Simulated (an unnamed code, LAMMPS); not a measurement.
# Relaxing amorphous 75SiO2-25TiO2 (mol %) (96 atoms)

Aim: bring amorphous 75SiO2-25TiO2 (mol %) (96 atoms) to a nearby minimum of the energy and see what moves.

Method: Kohn-Sham DFT, PBE, PAW (set soft_2), plane waves, in the unnamed code.

Report form: the programs' logs are mostly left out.

### Step 1. Set-up

The cell holds 96 atoms: 24 Si, 8 Ti and 64 O. Cell: a = 11.153 Å, b = 11.153 Å, c = 11.153 Å, α = 90.0°, β = 90.0°, γ = 90.0°. 96 atoms (24 Si, 8 Ti, 64 O) placed at random at 2.49 g/cm³, melted at 5000 K for 10 ps at fixed volume with the Morse and Coulomb pair potential with partial charges (Pedone, Malavasi, Menziani, Cormack and Segre, J. Phys. Chem. B 110, 11780 (2006)). Quenched from 5000 K to 300 K at 50 K/ps and fixed volume, held 5 ps, then minimised at fixed cell.

Limits known from the start: The quench rate of 50 K/ps far exceeds what a furnace or splat quench reaches, so expect more defects and frozen-in strain than in a real sample. The starting topology of bonds comes from the classical model. Only the Γ point is sampled, in a cell whose shortest periodic width is 11 Å.

### Step 2. How the cell was made

A classical potential supplies the starting structure, since it reaches far longer times than DFT.

This step: classical MD, Morse and Coulomb pair potential with partial charges (Pedone, Malavasi, Menziani, Cormack and Segre, J. Phys. Chem. B 110, 11780 (2006)) (LAMMPS 22 Jul 2025 - Update 4).

File in.lmp:

```
# melt-quench of Si24Ti8O64
units metal
atom_style charge
boundary p p p
region box block 0 11.1529 0 11.1529 0 11.1529
create_box 3 box
mass 1 28.0850   # Si
mass 2 47.8670   # Ti
mass 3 15.9990   # O
create_atoms 1 random 24 40194 NULL overlap 1.5 maxtry 2000
create_atoms 2 random 8 40201 NULL overlap 1.5 maxtry 2000
create_atoms 3 random 64 40208 NULL overlap 1.5 maxtry 2000
pair_style hybrid/overlay pedone 5.5 coul/long 8.0
pair_coeff * * coul/long
pair_coeff 1 3 pedone 0.340554 2.006700 2.100000 1   # Si-O
pair_coeff 2 3 pedone 0.024235 2.254703 2.708943 1   # Ti-O
pair_coeff 3 3 pedone 0.042395 1.379316 3.618701 22   # O-O
set type 1 charge 2.4
set type 2 charge 2.4
set type 3 charge -1.2
kspace_style pppm 1.0e-4
neigh_modify delay 0 every 1 check yes
thermo_style custom step time temp pe press density
thermo_modify norm yes
timestep 0.002
thermo 100
min_style cg
minimize 1e-4 1e-4 200 2000
reset_timestep 0
velocity all create 5000 40195 mom yes dist gaussian
fix lim all nve/limit 0.05
fix lan all langevin 5000 5000 0.2 40196 zero yes
thermo 500
run 1000 post no
# [... 10 lines left out ...]
thermo 1250
fix md all nvt temp 300 300 0.2
run 2500 post no
unfix md
thermo 100
min_style cg
minimize 0 1e-3 2000 20000
write_dump all custom glass.dump id type xs ys zs modify sort id
```

Run with:

```console
$ lmp -in in.lmp -log none -nocite
```

### Step 3. Single point at the start

The forces at the start show how far the geometry lies from a minimum of this functional.

File input.yaml:

```yaml
crystal:
  lattice:
    - [11.1529, 0.0, 0.0]
    - [0.0, 11.1529, 0.0]
    - [0.0, 0.0, 11.1529]
  atoms:
    - { symbol: Si, position: [0.53936, 0.82795, 0.21711] }
    - { symbol: Si, position: [0.96825, 0.92693, 0.13823] }
    - { symbol: Si, position: [0.31831, 0.96411, 0.30245] }
    - { symbol: Si, position: [0.80159, 0.64462, 0.73514] }
    - { symbol: Si, position: [0.7077, 0.64223, 0.35182] }
    - { symbol: Si, position: [0.07165, 0.91463, 0.3934] }
    - { symbol: Si, position: [0.35309, 0.11093, 0.96772] }
    - { symbol: Si, position: [0.60999, 0.06557, 0.09389] }
    - { symbol: Si, position: [0.00849, 0.49124, 0.11332] }
    - { symbol: Si, position: [0.6687, 0.15751, 0.35182] }
    - { symbol: Si, position: [0.58547, 0.99272, 0.57224] }
    - { symbol: Si, position: [0.22141, 0.89357, 0.03974] }
    - { symbol: Si, position: [0.92918, 0.16175, 0.45996] }
    - { symbol: Si, position: [0.27994, 0.6163, 0.73207] }
    - { symbol: Si, position: [0.03571, 0.42808, 0.39551] }
    - { symbol: Si, position: [0.80979, 0.13228, 0.90387] }
    - { symbol: Si, position: [0.2421, 0.20828, 0.20754] }
    - { symbol: Si, position: [0.23989, 0.61364, 0.01353] }
    - { symbol: Si, position: [0.53874, 0.71774, 0.97733] }
    - { symbol: Si, position: [0.53472, 0.43644, 0.94048] }
    - { symbol: Si, position: [0.393, 0.42722, 0.15068] }
    - { symbol: Si, position: [0.93952, 0.68113, 0.49233] }
    - { symbol: Si, position: [0.53208, 0.75363, 0.71169] }
    - { symbol: Si, position: [0.85758, 0.01281, 0.6753] }
    - { symbol: Ti, position: [0.6949, 0.40127, 0.18035] }
    - { symbol: Ti, position: [0.70966, 0.3644, 0.74388] }
    - { symbol: Ti, position: [0.28468, 0.3841, 0.54354] }
    - { symbol: Ti, position: [0.33122, 0.1103, 0.68401] }
    - { symbol: Ti, position: [0.58961, 0.41296, 0.47172] }
    - { symbol: Ti, position: [0.96145, 0.21781, 0.1219] }
    - { symbol: Ti, position: [0.12025, 0.8652, 0.66137] }
    - { symbol: Ti, position: [0.83425, 0.69981, 0.01068] }
    - { symbol: O, position: [0.51894, 0.79583, 0.85604] }
    - { symbol: O, position: [0.11105, 0.57609, 0.06009] }
    - { symbol: O, position: [0.641, 0.56521, 0.45611] }
    - { symbol: O, position: [0.67699, 0.71027, 0.01067] }
    - { symbol: O, position: [0.76054, 0.23807, 0.81959] }
    - { symbol: O, position: [0.10172, 0.20173, 0.22267] }
    - { symbol: O, position: [0.26545, 0.58345, 0.87284] }
    - { symbol: O, position: [0.23855, 0.75687, 0.01262] }
    - { symbol: O, position: [0.35018, 0.1596, 0.83579] }
    - { symbol: O, position: [0.83266, 0.02447, 0.8136] }
    - { symbol: O, position: [0.67322, 0.35051, 0.59214] }
    - { symbol: O, position: [0.4138, 0.67115, 0.69914] }
    - { symbol: O, position: [0.01962, 0.47186, 0.2587] }
    - { symbol: O, position: [0.96959, 0.29976, 0.434] }
    - { symbol: O, position: [0.01705, 0.04216, 0.43373] }
    - { symbol: O, position: [0.72633, 0.98377, 0.61694] }
    - { symbol: O, position: [0.48224, 0.09261, 0.03092] }
    - { symbol: O, position: [0.80582, 0.13906, 0.38905] }
    - { symbol: O, position: [0.32479, 0.5467, 0.11133] }
    - { symbol: O, position: [0.79057, 0.50211, 0.75387] }
    - { symbol: O, position: [0.64285, 0.30244, 0.36495] }
    - { symbol: O, position: [0.92781, 0.17008, 0.96798] }
    - { symbol: O, position: [0.47882, 0.76105, 0.10138] }
    - { symbol: O, position: [0.25917, 0.50164, 0.65099] }
    - { symbol: O, position: [0.17106, 0.40686, 0.4346] }
    - { symbol: O, position: [0.73844, 0.53402, 0.26156] }
    - { symbol: O, position: [0.88214, 0.67944, 0.62238] }
    - { symbol: O, position: [0.08128, 0.9284, 0.04455] }
    - { symbol: O, position: [0.48249, 0.07051, 0.63897] }
    - { symbol: O, position: [0.21629, 0.92322, 0.39728] }
    - { symbol: O, position: [0.43466, 0.40424, 0.49324] }
    - { symbol: O, position: [0.82376, 0.30208, 0.17443] }
    - { symbol: O, position: [0.62231, 0.73968, 0.2918] }
    - { symbol: O, position: [0.53846, 0.85663, 0.60928] }
    - { symbol: O, position: [0.43074, 0.37272, 0.01581] }
    - { symbol: O, position: [0.18543, 0.72764, 0.70174] }
    - { symbol: O, position: [0.02695, 0.3614, 0.06454] }
    - { symbol: O, position: [0.29582, 0.97471, 0.95084] }
    - { symbol: O, position: [0.92054, 0.05615, 0.16367] }
    - { symbol: O, position: [0.60976, 0.93233, 0.14739] }
    - { symbol: O, position: [0.88251, 0.82634, 0.09087] }
    - { symbol: O, position: [0.30872, 0.33448, 0.21697] }
    - { symbol: O, position: [0.2787, 0.23473, 0.59975] }
    - { symbol: O, position: [0.89869, 0.13414, 0.6015] }
    - { symbol: O, position: [0.22776, 0.9831, 0.66824] }
    - { symbol: O, position: [0.66281, 0.6901, 0.71576] }
    [... 12 atom lines left out ...]
    - { symbol: O, position: [0.70913, 0.09468, 0.99913] }
    - { symbol: O, position: [0.52195, 0.4421, 0.21032] }
    - { symbol: O, position: [0.85948, 0.70171, 0.85291] }
    - { symbol: O, position: [0.26878, 0.16647, 0.06973] }
    - { symbol: O, position: [0.26742, 0.9242, 0.17288] }
    - { symbol: O, position: [0.62484, 0.14079, 0.21607] }
kpoints:
  mp_grid: { grid: [1, 1, 1] }
hamiltonian:
  xc: pbe
scf:
  occupations: { method: fermi_dirac, width: 0.025 }
output:
  forces: true
```

Run with:

```console
$ dft run input.yaml --threads 4 --pin off --max-ram 8192MiB --backend cpu --events-out ev --progress --plain --runs-dir out
```

It took 79 s on 4 threads of AMD EPYC (Zen 3), shared host; peak memory 1.8 GiB.

The run gave:

| Item | Value |
| --- | --- |
| free energy | -71673.1916 eV |
| free energy per atom | -746.5957 eV/atom |
| SCF cycles | 12 |
| r.m.s. force component | 0.8325 eV/Å |
| longest force | 3.605 eV/Å |
| Fermi energy | 3.667 eV |

The r.m.s. force component of 0.83 eV/Å sets the starting point.

Neighbours are counted within 2.08 Å (O-Si), 2.64 Å (O-Ti).

Length of the force by element and coordination:

```
element  coordination  atoms  mean length of the force (eV/Å)  spread  least   most
      O           all     64                             1.13   0.436  0.344   2.49
      O             2     62                             1.14   0.437  0.344   2.49
      O             3      2                            0.744  0.0382  0.706  0.782
     Si           all     24                             1.79   0.861  0.538   3.61
     Ti           all      8                             1.14   0.354  0.605   1.58
     Ti             4      6                             1.14   0.362  0.605   1.58
     Ti             5      2                             1.14   0.330  0.805   1.46
```

### Step 4. Relaxation

With the cell held, the atoms are moved downhill towards a nearby minimum.

Edit input.yaml of step 3 so:

```diff
@@ -15 +15,4 @@
   forces: true
+relax:
+  f_tol: 0.05
+  max_steps: 150
```

It took 12 min on 4 threads; peak memory 1.8 GiB; 25 min of CPU time.

Relaxation path:

```
step  energy less that of the first step (eV)  largest force component (eV/Å)
   1                                   0.0000                          3.0129
   2                                  -1.8844                          2.1427
   3                                  -3.5597                          0.5975
   4                                  -3.8057                          0.3707
   5                                  -3.7952                          0.9525
   6                                  -3.9082                          0.4526
   7                                  -3.9695                          0.2638
   8                                  -4.0293                          0.1368
   9                                  -4.0612                          0.1830
  10                                  -4.0762                          0.1563
  11                                  -4.0853                          0.1838
  12                                  -4.0971                          0.0795
  13                                  -4.0967                          0.0904
  14                                  -4.1010                          0.0337
```

Relaxation steps 5, 13 were tried and not accepted.

The atoms that moved most (Å):

```
atom      dx      dy      dz  length
 O43  -0.793   0.037  -0.098   0.800
 O54  -0.316   0.689  -0.150   0.773
 O63  -0.294   0.476  -0.253   0.614
 O71   0.040   0.005  -0.525   0.527
 O37  -0.367  -0.111  -0.352   0.521
 O92  -0.098  -0.176   0.420   0.466
Ti29  -0.272   0.148  -0.343   0.462
Ti26  -0.396   0.036  -0.200   0.445
```

The relaxation changed the energy by -42.7 meV/atom, and atoms moved by 0.26 Å r.m.s., 0.80 Å at most.

### Step 5. Structure statistics after relaxation

Bonds before and after, by the cutoffs listed below:

```
pair  bonds before  bonds after  mean before (Å)  mean after (Å)  spread before (Å)  spread after (Å)
O-Si            96           96            1.615           1.637              0.032             0.024
O-Ti            34           35            1.840           1.876              0.140             0.135
```

Density 2.49 g/cm³, 14.45 Å³ an atom.

Pair distribution functions g(r), in bins of 0.2 Å:

```
r (Å)  total   O-O   O-Si  O-Ti  Si-Si  Si-Ti  Ti-Ti
 1.50   0.29  0.00   0.87  0.00   0.00   0.00   0.00
 1.70   4.36  0.00  12.04  3.08   0.00   0.00   0.00
 1.90   0.77  0.00   0.00  6.90   0.00   0.00   0.00
 2.10   0.03  0.00   0.00  0.23   0.00   0.00   0.00
 2.30   0.09  0.05   0.00  0.65   0.00   0.00   0.00
 2.50   0.68  1.53   0.00  0.00   0.00   0.00   0.00
 2.70   1.87  4.14   0.00  0.15   0.25   0.00   0.00
 2.90   0.81  1.45   0.04  0.13   1.99   0.33   0.00
 3.10   0.93  0.93   0.52  0.34   3.38   2.06   1.76
 3.30   0.80  0.65   0.63  0.30   1.83   3.68   0.00
 3.50   0.81  0.61   1.20  0.71   0.00   0.72   4.25
 3.70   0.78  0.59   1.11  0.87   0.28   0.42   2.56
 3.90   1.01  0.62   1.68  1.40   0.13   0.37   0.00
 4.10   1.30  0.59   2.30  1.48   1.48   0.35   0.00
 4.30   1.23  0.89   1.58  1.58   1.44   0.77   0.94
 4.50   1.08  1.01   0.82  2.02   1.15   1.43   0.82
 4.70   1.09  1.45   0.67  0.98   0.95   1.42   0.00
 4.90   0.97  1.17   0.75  0.90   1.04   0.73   0.74
 5.10   1.05  1.45   0.58  0.71   1.34   1.00   1.35
 5.30   1.03  1.23   0.83  0.38   1.09   2.15   1.23
 5.50   0.90  1.01   0.77  0.79   0.70   1.43   1.11
```

Bonds by pair of elements; cutoffs follow the first minimum of g(r), held within bounds set by covalent radii, and pairs that aren't listed don't count as bonded:

```
pair A-B  cutoff (Å)  bonds  mean length (Å)  spread (Å)  shortest (Å)  B about A  A about B
    O-Si        2.08     96             1.64       0.024          1.59        1.5          4
    O-Ti        2.64     35             1.88       0.135          1.78      0.547       4.38
```

How many atoms have how many bonded neighbours:

```
element  mean   2  3   4  5
      O  2.05  61  3   0  0
     Si     4   0  0  24  0
     Ti  4.38   0  0   5  3
```

Bond angles, per cent of each kind in bins of 5°:

```
angle (°)  O-Si-O  O-Ti-O  Si-O-Si  Si-O-Ti
    70–75     0.0     1.7      0.0      0.0
    75–80     0.0     1.7      0.0      0.0
    80–85     0.0     5.0      0.0      0.0
    85–90     0.0    10.0      0.0      0.0
    90–95     0.7     1.7      0.0      0.0
   95–100     2.1     6.7      0.0      3.9
  100–105    18.1    18.3      0.0      0.0
  105–110    34.0    18.3      0.0      3.9
  110–115    30.6    15.0      0.0      0.0
  115–120    11.1    10.0      2.7      3.9
  120–125     2.8     0.0      5.4      7.7
  125–130     0.7     0.0     10.8     11.5
  130–135     0.0     1.7     10.8      7.7
  135–140     0.0     1.7     13.5     15.4
  140–145     0.0     0.0     16.2      7.7
  145–150     0.0     0.0     10.8     15.4
  150–155     0.0     6.7      8.1     11.5
  155–160     0.0     1.7      2.7     11.5
  160–165     0.0     0.0      8.1      0.0
  165–170     0.0     0.0     10.8      0.0
```

Bond angles (no mean is given where the spread exceeds 20°):

```
  angle  count  mean (°)  spread (°)
 O-Si-O    144       110         5.6
 O-Ti-O     60       108        18.5
Si-O-Si     37       143        14.1
Si-O-Ti     26       137        15.2
Ti-O-Ti      7         -           -
```

Oxygen atoms by the number of network formers (Si, P, Ge, B, Al, As, Ga) bound to them:

```
network formers bound to O  O atoms  per cent
                         0        5       7.8
                         1       22      34.4
                         2       37      57.8
```

Network units: each former by its oxygen neighbours and how many of them bridge to another former:

```
former  O neighbours  bridging O  atoms
    Si             4           2      7
    Si             4           3      8
    Si             4           4      9
```

Bond length by coordination (bonds to H left out):

```
element  coordination  atoms  mean bond length (Å)
      O             2     61                  1.68
      O             3      3                  1.96
     Ti             4      5                  1.83
     Ti             5      3                  1.93
```

Rings of the network by King's shortest-path rule, up to 12 atoms, one path for each pair of neighbours; H, halogens, alkali and alkaline-earth atoms are left out, and the last column divides by all other atoms, bonded or not:

```
ring size (atoms)  rings  per network atom
                4      1              0.01
                6      3             0.031
                8      6             0.062
               10     16             0.167
               12     25              0.26
```

First main peaks of g(r), for some of the pairs, lie near 2.7 Å (O-O), 1.6 Å (O-Si), 1.8 Å (O-Ti), 3.1 Å (Si-Si) and 3.3 Å (Si-Ti). With the cutoffs above, 95 % of O atoms have 2, all Si atoms have 4 and 62 % of Ti atoms have 4 bonded neighbours. The O-Si-O angle averages 110° with a spread of 6°. Counting bonds to Si alone, not to Ti, 58 % of the oxygens join two of these atoms and 34 % one; 8 % join none. The commonest Si unit has 4 oxygens, 4 of them shared with other formers (9 of 24 atoms). Rings of 12 atoms are the most common (49 % of those counted); sizes run from 4 to 12, where the search stops.

[end of part 1 of 2]

[Logs are printed without paths, hosts, clocks, repeated set-up lines and the standing remarks that a program may print on its own settings, such as how far it seeks lower states.]

[Hosts, paths, dates, database ids (printed as entryN), source tags and the programs' standing remarks are cut or masked in the printed files.]
